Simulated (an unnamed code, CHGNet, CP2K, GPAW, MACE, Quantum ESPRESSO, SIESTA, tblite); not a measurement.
# SIESTA on void in ZrH (64 atoms): settings against a plane-wave reference, part 2 of 2

Wanted: SIESTA inputs and outputs for void in ZrH (64 atoms), checked against a plane-wave reference.

Program: SIESTA 5.4.2; the method stands at each step. Banners, paths, timers and routine set-up lines are dropped from the logs unmarked, and long logs keep their key lines alone; longer cuts are marked. The potentials were converted by us to PSML.

So far. Step 3 (PBE, SZP, shift 0.01 Ry, mesh 300 Ry): Against the first run (3.6 %), the force difference from the reference is 12 %, with 544 basis functions against 768: the smaller basis costs accuracy.

## 5. PBEsol, DZP, shift 0.01 Ry, mesh 300 Ry

Method: Kohn-Sham DFT, PBEsol, PseudoDojo 0.4.1 norm-conserving pseudopotentials (converted to PSML), numerical atomic orbitals (DZP), diagonalisation.

The pseudopotential files are exchanged too: the .psml files are now those for PBEsol.

File input.fdf:

```
SystemLabel cell
NumberOfAtoms 64
NumberOfSpecies 2
%block ChemicalSpeciesLabel
  1 40 Zr
  2 1 H
%endblock ChemicalSpeciesLabel
LatticeConstant 1.0 Ang
%block LatticeVectors
  9.72840 0.00000 0.00000
  0.00000 9.72840 0.00000
  0.00000 0.00000 9.89600
%endblock LatticeVectors
PAO.BasisSize DZP
PAO.EnergyShift 0.01 Ry
XC.Functional GGA
XC.Authors PBEsol
MeshCutoff 300 Ry
%block kgrid_Monkhorst_Pack
  1 0 0 0.0
  0 1 0 0.0
  0 0 1 0.0
%endblock kgrid_Monkhorst_Pack
SolutionMethod diagon
OccupationFunction FD
ElectronicTemperature 580 K
SCF.Mixer.Method Pulay
SCF.Mixer.Weight 0.05
SCF.Mixer.History 8
SCF.Mix Hamiltonian
MaxSCFIterations 300
SCF.DM.Tolerance 1e-04
SCF.H.Tolerance 1.0e-3 eV
WriteForces T
Write.HirshfeldPop T
Write.VoronoiPop T
Write.DM F
Write.H F
XML.Write F
AtomicCoordinatesFormat Fractional
%block AtomicCoordinatesAndAtomicSpecies
[... 64 atom lines left out: the same atoms as in the first run ...]
%endblock AtomicCoordinatesAndAtomicSpecies
```

Launch:

```bash
$ OMP_NUM_THREADS=1 mpirun -np 2 siesta < input.fdf > output.txt
```

What it wrote:

```text
Version         : 5.4.2
reinit: System Name:
reinit: System Label: cell
initatom: Reading input for the pseudopotentials and atomic orbitals ----------
Species number:   1 Atomic number:   40 Label: Zr
Species number:   2 Atomic number:    1 Label: H
Ground state valence configuration (from tables):   5s02  5p00  4d02  4f00
Ground state valence configuration (from tables):   1s01  2p00  3d00  4f00
---- Processing specs for species: Zr
GGA--PBEsol XC_GGA_X_PBE_SOL--XC_GGA_C_PBE_SOL ps
Semicore shell(s) with  8 electrons included in the valence for Zr
[... lines left out ...]
stepf: Fermi-Dirac step function
        iscf     Eharris(eV)        E_KS(eV)     FreeEng(eV)     dDmax    Ef(eV) dHmax(eV)
[... lines left out ...]
SCF Convergence by DM+H criterion
[... lines left out ...]
SCF cycle converged after 26 iterations
[... lines left out ...]
   Max    1.694552
[... lines left out ...]
   Max    1.694552    constrained
Stress tensor Voigt[x,y,z,yz,xz,xy] (kbar):       73.05       69.21       44.76       -0.32        2.97       -0.25
[... lines left out ...]
siesta: FreeEng =    -44553.882552
[... lines left out ...]
siesta:  Ion-electron =  -34414.239734
siesta:       Ion-ion =  -23228.349250
siesta:         Total =  -44553.527051
siesta:         Fermi =      -5.158936
siesta: Stress tensor (static) (eV/Ang**3):
siesta:     0.045597   -0.000156    0.001856
siesta:    -0.000156    0.043196   -0.000200
siesta:     0.001856   -0.000200    0.027939
siesta: Cell volume =        936.574922 Ang**3
siesta: Pressure (static):
siesta:                Solid            Molecule  Units
siesta:          -0.00042379         -0.00040329  Ry/Bohr**3
siesta:          -0.03891071         -0.03702884  eV/Ang**3
siesta:         -62.34183459        -59.32673430  kBar
    Orbital volume contribution        =          47.123239 eV
    (Free)E + p_basis*V_orbitals       =      -44506.759313 eV
    (Free)Eharris+ p_basis*V_orbitals  =      -44506.759324 eV
Hirshfeld Atomic Populations:
Atom #   charge [q] valence [e]  Species
     1     0.139064   11.860936  Zr
     2     0.141021   11.858979  Zr
     3    -0.137925    1.137925  H
     4    -0.142655    1.142655  H
     5     0.120928   11.879072  Zr
[...]
7    -0.146436    1.146436  H
[...]
--------------------
 Total    -0.000020
Voronoi Atomic Populations:
Atom #   charge [q] valence [e]  Species
[...]
61    -0.230074    1.230074  H
    62     0.208360   11.791640  Zr
    63     0.224552   11.775448  Zr
    64    -0.246159    1.246159  H
--------------------
 Total    -0.000019
```

Compared with the plane-wave run:

```
r.m.s. force component                  : 0.3836 eV/Å
r.m.s. difference of force components   : 35.52 meV/Å
longest difference of force vectors     : 153.9 meV/Å
force difference over r.m.s. force      : 9.171 %
slope of forces against the reference's : 0.9863
correlation of force components         : 0.9958
pressure                                : -6.234 GPa
pressure difference                     : -4.813 GPa
```

Against the first run (3.6 %), the force difference from the reference is 9.2 %; the model has changed, so this is no error of the program alone.

The difference per atom is largest on Zr (0.070 eV/Å on average, against 0.020 on H).

## 6. PBE, DZP, shift 0.02 Ry, mesh 300 Ry

Method: Kohn-Sham DFT, PBE, PseudoDojo 0.4.1 norm-conserving pseudopotentials (converted to PSML), numerical atomic orbitals (DZP), diagonalisation.

The pseudopotential files are exchanged too: the .psml files are now those for PBE.

input.fdf, as its differences from that of step 5:

```diff
@@ -14,5 +14,5 @@
 PAO.BasisSize DZP
-PAO.EnergyShift 0.01 Ry
+PAO.EnergyShift 0.02 Ry
 XC.Functional GGA
-XC.Authors PBEsol
+XC.Authors PBE
 MeshCutoff 300 Ry
```

Launch:

```bash
$ OMP_NUM_THREADS=1 siesta < input.fdf > output.txt
```

What it wrote:

```text
Version         : 5.4.2
reinit: System Name:
reinit: System Label: cell
initatom: Reading input for the pseudopotentials and atomic orbitals ----------
Species number:   1 Atomic number:   40 Label: Zr
Species number:   2 Atomic number:    1 Label: H
Ground state valence configuration (from tables):   5s02  5p00  4d02  4f00
Ground state valence configuration (from tables):   1s01  2p00  3d00  4f00
---- Processing specs for species: Zr
GGA--PBE XC_GGA_X_PBE--XC_GGA_C_PBE pb
Semicore shell(s) with  8 electrons included in the valence for Zr
[... lines left out ...]
stepf: Fermi-Dirac step function
        iscf     Eharris(eV)        E_KS(eV)     FreeEng(eV)     dDmax    Ef(eV) dHmax(eV)
[... lines left out ...]
SCF Convergence by DM+H criterion
[... lines left out ...]
SCF cycle converged after 24 iterations
[... lines left out ...]
   Max    1.726540
[... lines left out ...]
   Max    1.726540    constrained
Stress tensor Voigt[x,y,z,yz,xz,xy] (kbar):       65.20       61.71       29.92       -0.36        3.02       -0.32
[... lines left out ...]
siesta: FreeEng =    -44559.809323
[... lines left out ...]
siesta:  Ion-electron =  -34059.046228
siesta:       Ion-ion =  -23603.041956
siesta:         Total =  -44559.464503
siesta:         Fermi =      -4.061787
siesta: Stress tensor (static) (eV/Ang**3):
siesta:     0.040694   -0.000200    0.001886
siesta:    -0.000200    0.038519   -0.000227
siesta:     0.001886   -0.000227    0.018674
siesta: Cell volume =        936.574922 Ang**3
siesta: Pressure (static):
siesta:                Solid            Molecule  Units
siesta:          -0.00035538         -0.00031594  Ry/Bohr**3
siesta:          -0.03262911         -0.02900869  eV/Ang**3
siesta:         -52.27759187        -46.47703820  kBar
    Orbital volume contribution        =          36.290535 eV
    (Free)E + p_basis*V_orbitals       =      -44523.518789 eV
    (Free)Eharris+ p_basis*V_orbitals  =      -44523.518837 eV
Hirshfeld Atomic Populations:
Atom #   charge [q] valence [e]  Species
     1     0.140465   11.859535  Zr
     2     0.145045   11.854955  Zr
     3    -0.141173    1.141173  H
     4    -0.145312    1.145312  H
     5     0.125332   11.874668  Zr
[...]
7    -0.148586    1.148586  H
[...]
--------------------
 Total     0.000081
Voronoi Atomic Populations:
Atom #   charge [q] valence [e]  Species
[...]
61    -0.265462    1.265462  H
    62     0.221378   11.778622  Zr
    63     0.245516   11.754484  Zr
    64    -0.277675    1.277675  H
--------------------
 Total     0.000082
```

Against the reference:

```yaml
r_m_s_force_component: 0.3736 eV/Å
r_m_s_difference_of_force_components: 34.4 meV/Å
longest_difference_of_force_vectors: 157.2 meV/Å
force_difference_over_r_m_s_force: 8.882 %
slope_of_forces_against_the_reference_s: 0.9612
correlation_of_force_components: 0.9966
pressure: -5.228 GPa
pressure_difference: -3.806 GPa
```

Against the first run (3.6 %), the force difference from the reference is 8.9 %.

The difference per atom is largest on Zr (0.072 eV/Å on average, against 0.025 on H).

## 7. Side by side

Differences are against the plane-wave reference, forces as r.m.s. over components; share is that over the reference's r.m.s. force, slope the least-squares factor from reference forces to these. Total energies of different programs have different zeros and aren't compared.

```
                                                 run  Δ force, r.m.s. (meV/Å)  share (%)  slope  Δ pressure (GPa)  cores
                                           reference                        -          -      -                 -      4
         SIESTA PBE, DZP, shift 0.01 Ry, mesh 300 Ry                     14.1       3.65  1.014             -1.68      2
SIESTA PBE, SZP, shift 0.01 Ry, mesh 300 Ry (coarse)                     44.7       11.5  1.056            -0.692      1
         SIESTA PBE, DZP, shift 0.01 Ry, mesh 200 Ry                     14.3       3.68  1.015             -1.68      1
      SIESTA PBEsol, DZP, shift 0.01 Ry, mesh 300 Ry                     35.5       9.17  0.986             -4.81      2
         SIESTA PBE, DZP, shift 0.02 Ry, mesh 300 Ry                     34.4       8.88  0.961             -3.81      1
```

Rows marked coarse were listed beforehand as settings not expected to be converged; some can still land near the reference.

Mean charges by element (e), by run and scheme:

```csv
run,scheme,Zr,H
reference,Löwdin,+0.26,-0.19
"SIESTA PBE, DZP, shift 0.01 Ry, mesh 300 Ry",Hirshfeld,+0.15,-0.15
"SIESTA PBE, DZP, shift 0.01 Ry, mesh 200 Ry",Hirshfeld,+0.15,-0.15
"SIESTA PBEsol, DZP, shift 0.01 Ry, mesh 300 Ry",Hirshfeld,+0.15,-0.15
"SIESTA PBE, DZP, shift 0.02 Ry, mesh 300 Ry",Hirshfeld,+0.15,-0.15
```

The reference's Löwdin charges lack the electrons that the projection spills, 0.039 e an atom on average.

Within one program, basis, potentials and functional, energies share a zero. Each run against its twin at the usual cutoff or grid and solver:

| run | twin | Δ energy (meV/atom) | Δ force, r.m.s. (meV/Å) |
| --- | --- | --- | --- |
| SIESTA PBE, DZP, shift 0.01 Ry, mesh 200 Ry | DZP, shift 0.01 Ry, mesh 300 Ry | -0.072 | 1.66 |

## 8. Summary of results

```yaml
nearest_in_forces: SIESTA PBE, DZP, shift 0.01 Ry, mesh 300 Ry, 3.6 %
```

**Reading.** The PBE runs in local orbitals, coarse settings apart, differ by 3.6 % (SIESTA PBE, DZP, shift 0.01 Ry, mesh 300 Ry) to 8.9 % (SIESTA PBE, DZP, shift 0.02 Ry, mesh 300 Ry); basis, grid and potentials can all enter. Rows with another functional or a dispersion term differ by 9.2 % (SIESTA PBEsol, DZP, shift 0.01 Ry, mesh 300 Ry), which mixes the change of model with differences of basis and potentials. Runs with settings chosen to be coarse differ by 12 % (SIESTA PBE, SZP, shift 0.01 Ry, mesh 300 Ry), their programs' other errors included. In pressure, SIESTA PBE, DZP, shift 0.02 Ry, mesh 300 Ry misses by -3.8 GPa, at the same functional. Charges hang on scheme and program or settings: among these rows the mean for Zr runs from +0.15 to +0.26 e. The runs have no spin polarisation, so any moments at edges, vacancies or dangling bonds can't form. The electronic-structure runs sample only Γ, in a cell whose shortest periodic width is 10 Å, which is coarse for a cell with partly filled levels.

[Also dropped from logs without a mark: logging warnings of Python, and SIESTA's first energy breakdown and zero terms.]

[Logs are printed without paths, hosts, clocks, repeated set-up lines and the standing remarks that a program may print on its own settings, such as how far it seeks lower states.]

[Hosts, paths, dates, database ids (printed as entryN), source tags and the programs' standing remarks are cut or masked in the printed files.]

[This study's Quantum ESPRESSO runs used version 7.5.]
